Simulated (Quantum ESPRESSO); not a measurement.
Computed results, one entry a study.

```
! title: GaP (F-43m): modes at Γ and the response to a field
! method: DFT LDA, scalar-relativistic, plane waves, GBRV ultrasoft pseudopotentials
! program: Quantum ESPRESSO 7.5
! settings of one run: cutoff 55 Ry, 8×8×8 k-mesh, fixed occupations, response threshold 1.00e-18, field response on, q point (0, 0, 0)
! notes: The field response is not converged in its k mesh. ε∞, the Born charges and what follows from them are probably not converged in the k mesh. These are harmonic frequencies at zero temperature: anharmonic shifts and linewidths and thermal expansion are left out.
! space group after relaxation: F-43m
! volume per atom: 19.6 Å³
! gap on the k-mesh: 1.43 eV
! highest optical zone-centre mode (no LO-TO term): 365.9 cm⁻¹
! highest mode moved by the LO-TO term (probably not converged in the k mesh): 395.4 cm⁻¹
! mean high-frequency dielectric constant (probably not converged in the k mesh): 11.6
! largest Born charge in size (third of the trace) (probably not converged in the k mesh): 2.17 e
! mean static dielectric constant (probably not converged in the k mesh): 13.5
! imaginary optical modes at the zone centre (no q mesh in this session): none
CELL_PARAMETERS angstrom
-2.69421 0.00000 2.69421
0.00000 2.69421 2.69421
-2.69421 2.69421 0.00000
ATOMIC_POSITIONS crystal
Ga 0.00000 0.00000 0.00000
P 0.25000 0.25000 0.25000
```

Wall times in the study that this comes from, which may hold more runs than are used here (LDA, GaP, 2 atoms), on shared hosts:

| program | run | k-mesh | cutoff | hardware | runs | wall time |
| --- | --- | --- | --- | --- | --- | --- |
| Quantum ESPRESSO's pw.x | SCF | 6×6×6 | 55 Ry | 4 MPI ranks of Intel Xeon Platinum 8375C at 2.90GHz (Ice Lake) | 1 | 6 s |
| Quantum ESPRESSO's pw.x | cell relaxation | 8×8×8 | 66 Ry | 4 MPI ranks of Intel Xeon Platinum 8375C at 2.90GHz (Ice Lake) | 1 | 65 s |
| Quantum ESPRESSO's pw.x | SCF | 8×8×8 | 55 Ry | 4 MPI ranks of Intel Xeon Platinum 8375C at 2.90GHz (Ice Lake) | 5 | 8 to 10 s each |
| Quantum ESPRESSO's ph.x | phonons by linear response | 8×8×8 | 55 Ry | 4 MPI ranks of Intel Xeon Platinum 8375C at 2.90GHz (Ice Lake) | 5 | 2.2 to 2.3 min each |
| Quantum ESPRESSO's dynmat.x | zone-centre modes, IR and Raman | 8×8×8 | 55 Ry | 1 thread of Intel Xeon Platinum 8375C at 2.90GHz (Ice Lake) | 2 | 0.56 s each |

Each time is that of one step. Some steps read the files of earlier runs, which need not all be listed here.

[Host names and launcher messages were left out of these logs when they were recorded.]

[Logs are printed without paths, hosts, clocks, repeated set-up lines and the standing remarks that a program may print on its own settings, such as how far it seeks lower states.]

[Hosts, paths, dates, database ids (printed as entryN), source tags and the programs' standing remarks are cut or masked in the printed files.]
